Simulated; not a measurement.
# Collinear magnetic orders of Gd2In, part 2 of 2

Does Gd2In prefer parallel or opposed moments?

Plane-wave spin-polarised DFT; first run at PBEsol with U = 6 eV on Gd f; each input names its own settings.

So far, largest site moment (μB): step 2 (run 1 (ferro ++++)) 7.45; step 3 (run 2 (antiferro +−+−)) 7.35; step 4 (run 3 (antiferro ++−−)) 7.41.

In doubt: couplings from runs with rigid moments are approximate, which bears on exchange couplings and what follows from them.

## (5) Order 4, typed as antiferro q=(0,1/2,1/2) +−+−+−+−

Level of this step: PBEsol with U = 6 eV on Gd f; plane-wave spin-polarised DFT, collinear, default PAW files, self-consistent single point.

Wavevectors q are in fractions of the reciprocal vectors of the first cell as typed.

This order needs a doubled cell of 12 atoms.

input.yaml

```yaml
crystal:
  lattice:
    - [5.413, 0.0, 0.0]
    - [-5.413, 9.3755910214, 0.0]
    - [-2.7065, 4.6877955107, 6.756]
  atoms:
    - { symbol: Gd, position: [0.3333333333, 0.9583333334, 0.75], spin: 7.0 }
    - { symbol: Gd, position: [0.3333333333, 0.4583333333, 0.75], spin: -7.0 }
    - { symbol: Gd, position: [0.6666666667, 0.0416666666, 0.25], spin: 7.0 }
    - { symbol: Gd, position: [0.6666666667, 0.5416666666, 0.25], spin: -7.0 }
    - { symbol: Gd, position: [0.0, 0.0, 0.0], spin: 7.0 }
    - { symbol: Gd, position: [0.0, 0.5, 0.0], spin: -7.0 }
    - { symbol: Gd, position: [0.0, 0.75, 0.5], spin: 7.0 }
    - { symbol: Gd, position: [0.0, 0.25, 0.5], spin: -7.0 }
    - { symbol: In, position: [0.3333333333, 0.2083333333, 0.25] }
    - { symbol: In, position: [0.3333333333, 0.7083333333, 0.25] }
    - { symbol: In, position: [0.6666666667, 0.7916666666, 0.75] }
    - { symbol: In, position: [0.6666666667, 0.2916666666, 0.75] }
magnetization:
  spin_polarized: true
kpoints:
  mp_grid: { grid: [10, 5, 10] }
hamiltonian:
  xc: pbesol
  hubbard:
    sites: [{ species: Gd, l: f, u_eff: 6.0 }]
    projectors: ortho-atomic
scf:
  occupations: { method: fermi_dirac, width: 0.05 }
  lower_state_search: "off"
checkpoint:
  write: ground.run
  compress: false
  write_wavefunctions: false
  write_every: 100000
```

Command:

```sh
$ dft run input.yaml --threads 4 --pin off --max-ram 8192MiB --backend cpu --events-out ev --progress --plain --runs-dir out
```

Numbers of over 12 decimals in the logs are rounded to 6 here.

What it wrote:

```text
Engine: dft, x86_64-unknown-linux-gnu
Pseudopotentials: kind: paw
Pseudopotential: Gd, paw, valence charge 18, recommended cutoff 420 eV (normal), Gd.paw
Pseudopotential: In, paw, valence charge 13, recommended cutoff 420 eV (normal), In.paw
Functional definition: PBEsol
  exchange = pbesol_x
  correlation = pbesol_c
Crystal: 12 atoms, lattice volume = 342.868 Å³
Basis set: ecut = 420 eV, 6741 PW (Γ)
Bands: 152, of which v1, the nominal top of the filled ones, is band 98 counted from 1 (97 counted from 0)
Symmetry: 2 space group operations
[...]
iter 1 solved again at ethr=4.74e-3 eV; its pass at ethr=1.00e-1 eV (dr2=9.30e0 eV) is discarded
SCF iter   1: F=—  HF=-95909.378050 eV  |F-HF|=—  |Δ(HF+E_count)|=         —  Δρ=2.39e-1 (↑2.39e-1 ↓2.39e-1)  dr2=8.97e0  dr2_m=1.77e2  M=-0.000 μB ∫|m|=63.374 μB  β_m=1.00  ethr=4.74e-3  ⟨swp⟩=4.4  Hψ=204919  notcnv=0
preconditioner: auto → Kerker (q_TF=auto, 2.485 Å⁻¹)  [metal: Δε(μ)=0.004 eV  Ē_g=13.236 eV  σ=0.050 eV  W_gap=0.02  n_scr=92 (ndim 8)  ℏωp=26.9 eV  f_vac=0.000  D(μ)=13.89/eV (n_scr^D=114)]
spin=Collinear: Kerker preconditioning applied to the charge; magnetization (m = ρ↑ − ρ↓) channel mixes plain (no charge-response kernel on spin).
```

Wall time 5 min (4 threads of Intel Xeon Platinum 8259CL at 2.50GHz (Skylake/Cascade Lake), shared host); peak memory 7.8 GiB.

The run was cut off at its time limit.

## (6) Run 5 (antiferro q=(0,1/2,0) +−−++−−+)

The density is converged from the given moments; the state reached depends on that start.

This order needs a doubled cell of 12 atoms.

input.yaml, the sections that differ from step 5:

```yaml
crystal:
  lattice:
    - [5.413, 0.0, 0.0]
    - [-5.413, 9.3755910214, 0.0]
    - [0.0, 0.0, 6.756]
  atoms:
    - { symbol: Gd, position: [0.3333333333, 0.3333333334, 0.75], spin: 7.0 }
    - { symbol: Gd, position: [0.3333333333, 0.8333333333, 0.75], spin: -7.0 }
    - { symbol: Gd, position: [0.6666666667, 0.1666666666, 0.25], spin: -7.0 }
    - { symbol: Gd, position: [0.6666666667, 0.6666666666, 0.25], spin: 7.0 }
    - { symbol: Gd, position: [0.0, 0.0, 0.0], spin: 7.0 }
    - { symbol: Gd, position: [0.0, 0.5, 0.0], spin: -7.0 }
    - { symbol: Gd, position: [0.0, 0.0, 0.5], spin: -7.0 }
    - { symbol: Gd, position: [0.0, 0.5, 0.5], spin: 7.0 }
    - { symbol: In, position: [0.3333333333, 0.3333333334, 0.25] }
    - { symbol: In, position: [0.3333333333, 0.8333333333, 0.25] }
    - { symbol: In, position: [0.6666666667, 0.1666666666, 0.75] }
    - { symbol: In, position: [0.6666666667, 0.6666666666, 0.75] }
kpoints:
  mp_grid: { grid: [8, 4, 6] }
# magnetization, hamiltonian, scf, checkpoint: as in step 5
```

What it wrote:

```text
[...]
Crystal: 12 atoms, lattice volume = 342.868 Å³
Basis set: ecut = 420 eV, 6731 PW (Γ)
Bands: 152, of which v1, the nominal top of the filled ones, is band 98 counted from 1 (97 counted from 0)
Symmetry: 4 space group operations
[...]
k-points: 66 of 192
[...]
Starting moments: Σ|m| = 56 μB on 8 of 12 sites
[...]
Free energy (F): -95928.967293 eV
[...]
Internal energy: -95928.841367 eV  (E = F + TS)
E sigma→0 (E₀):  -95928.904330 eV
Entropy (-TS):   -0.125926 eV (-10.494 meV/atom)
Fermi energy:    12.518819 eV
[...]
Occupation matrices written to <dir>
[key lines of the parts left out:]
SCF converged after 18 iterations
Magnetization: -0.0000 μB (98.0000 up, 98.0000 down)
```

Run time: 3 min. Hardware: 4 threads; peak memory 5.9 GiB; 12 min of CPU time.

The run ends antiferromagnetic, with moments up to 7.35 μB, 31.4 meV an atom above the first run in free energy.

## (7) Run 6 (antiferro q=(0,0,1/2) +−+−+−−+)

This order needs a doubled cell of 12 atoms.

This run holds the same structure in another cell (b 10.826 → 5.413 Å, c 6.756 → 13.512 Å).

input.yaml, the sections that differ from step 6:

```yaml
crystal:
  lattice:
    - [5.413, 0.0, 0.0]
    - [-2.7065, 4.6877955107, 0.0]
    - [0.0, 0.0, 13.512]
  atoms:
    - { symbol: Gd, position: [0.3333333333, 0.6666666667, 0.375], spin: 7.0 }
    - { symbol: Gd, position: [0.3333333333, 0.6666666667, 0.875], spin: -7.0 }
    - { symbol: Gd, position: [0.6666666667, 0.3333333333, 0.125], spin: 7.0 }
    - { symbol: Gd, position: [0.6666666667, 0.3333333333, 0.625], spin: -7.0 }
    - { symbol: Gd, position: [0.0, 0.0, 0.0], spin: 7.0 }
    - { symbol: Gd, position: [0.0, 0.0, 0.5], spin: -7.0 }
    - { symbol: Gd, position: [0.0, 0.0, 0.25], spin: -7.0 }
    - { symbol: Gd, position: [0.0, 0.0, 0.75], spin: 7.0 }
    - { symbol: In, position: [0.3333333333, 0.6666666667, 0.125] }
    - { symbol: In, position: [0.3333333333, 0.6666666667, 0.625] }
    - { symbol: In, position: [0.6666666667, 0.3333333333, 0.375] }
    - { symbol: In, position: [0.6666666667, 0.3333333333, 0.875] }
kpoints:
  mp_grid: { grid: [8, 8, 3] }
# magnetization, hamiltonian, scf, checkpoint: as in step 6
```

What it wrote:

```text
[...]
Crystal: 12 atoms, lattice volume = 342.868 Å³
Basis set: ecut = 420 eV, 6687 PW (Γ)
Bands: 152, of which v1, the nominal top of the filled ones, is band 98 counted from 1 (97 counted from 0)
Symmetry: 6 space group operations
[...]
k-points: 25 of 192 (time reversal used)
[...]
Starting moments: Σ|m| = 56 μB on 8 of 12 sites
[...]
Free energy (F): -95928.954822 eV
[...]
Internal energy: -95928.849961 eV  (E = F + TS)
E sigma→0 (E₀):  -95928.902392 eV
Entropy (-TS):   -0.104861 eV (-8.738 meV/atom)
Fermi energy:    12.506611 eV
[...]
Occupation matrices written to <dir>
[key lines of the parts left out:]
SCF converged after 19 iterations
Magnetization: 0.0000 μB (98.0000 up, 98.0000 down)
```

Wall time 57 s (4 threads); peak memory 2.8 GiB.

The run ends antiferromagnetic, with moments up to 7.46 μB, 32.5 meV an atom above the first run in free energy.

## (8) Energies of the orders

Lowest of the starts tried; no proof of the ground state. Ranking, by row:

```csv
typed order,final state,order kept,energy over the lowest (meV an atom),energy (meV a magnetic atom),largest moment (μB),net moment (μB a cell),atoms
ferro ++++,ferromagnetic,yes,0,0,7.449,30.53,6
"antiferro q=(0,1/2,0) +--++--+",antiferromagnetic,yes,31.45,47.17,7.352,0,12
"antiferro q=(0,0,1/2) +-+-+--+",antiferromagnetic,yes,32.48,48.73,7.463,0,12
antiferro +-+-,antiferromagnetic,yes,34.6,51.9,7.346,0,6
antiferro ++--,ferrimagnetic,yes,47.07,70.6,7.412,-1.166,6
```

## (9) Check by the couplings

Couplings from a run on the lowest state (rigid moments), for some of the shells:

| pair | distance (Å) | mean J (meV) | range within the shell (meV) |
| --- | --- | --- | --- |
| Gd–Gd | 3.38 | 10.5 | 0 |
| Gd–Gd | 3.55 | 7.71 | 0 |
| Gd–Gd | 4.60 | -0.0716 | 0 |
| Gd–Gd | 5.41 | -0.0144 | 0.84 |
| Gd–Gd | 5.95 | -0.110 | 0 |
| Gd–Gd | 6.38 | -0.258 | 0 |
| Gd–Gd | 6.47 | -0.246 | 0 |
| Gd–Gd | 6.76 | -0.955 | 0.35 |

With E = −Σ J e·e over ordered pairs, summed pair by pair out to 9.70 Å, the orders cost (meV a magnetic atom):

```
                   typed order  self-consistent  from the couplings
                    ferro ++++              0.0                 0.0
antiferro q=(0,1/2,0) +--++--+             47.2                63.0
antiferro q=(0,0,1/2) +-+-+--+             48.7                72.1
                antiferro +-+-             51.9                65.9
                antiferro ++--             70.6                90.8
```

## (10) Summary of results

```json
{
 "lowest state found": "ferromagnetic (typed ferro ++++)",
 "largest site moment in that state": "7.45 μB",
 "net moment a cell in that state": "30.5 μB",
 "next state": "antiferromagnetic, 47.2 meV a magnetic atom higher"
}
```

**Reading.** Of the runs that finished, the ferromagnetic state from the start «ferro ++++» lies lowest, with moments up to 7.45 μB, 47 meV a magnetic atom below the next, an antiferromagnetic state. The moments on Gd change by no more than 3 % between the orders, so they keep their size. The couplings rank the orders otherwise than the self-consistent runs; why was not tested. Not in the ranking, since the run did not finish: «antiferro q=(0,1/2,1/2) +−+−+−+−».

**Limits.** Only free energies at a smearing of 0.05 eV are compared; with states at the Fermi level the differences shift at zero width. Only the starts of this study were tried, which is no proof of the ground state: further patterns and wavevectors are not in the ranking. The cell is a database entry; whether it is the phase that this substance takes at low temperature was not checked, so the results belong to this structure alone. The program's own search for lower states was off in the run that this rests on. The 4f shell is half filled, so it carries no orbital moment to first order.

[Logs and program files are shortened in this print: banners, set-up blocks, solver, clock and traceback lines can be left out without a mark of their own.]

[Logs are printed without paths, hosts, clocks, repeated set-up lines and the standing remarks that a program may print on its own settings, such as how far it seeks lower states.]

[Hosts, paths, dates, database ids (printed as entryN), source tags and the programs' standing remarks are cut or masked in the printed files.]

[Where a cell is said to come from a database of computed structures, the database is the Materials Project.]
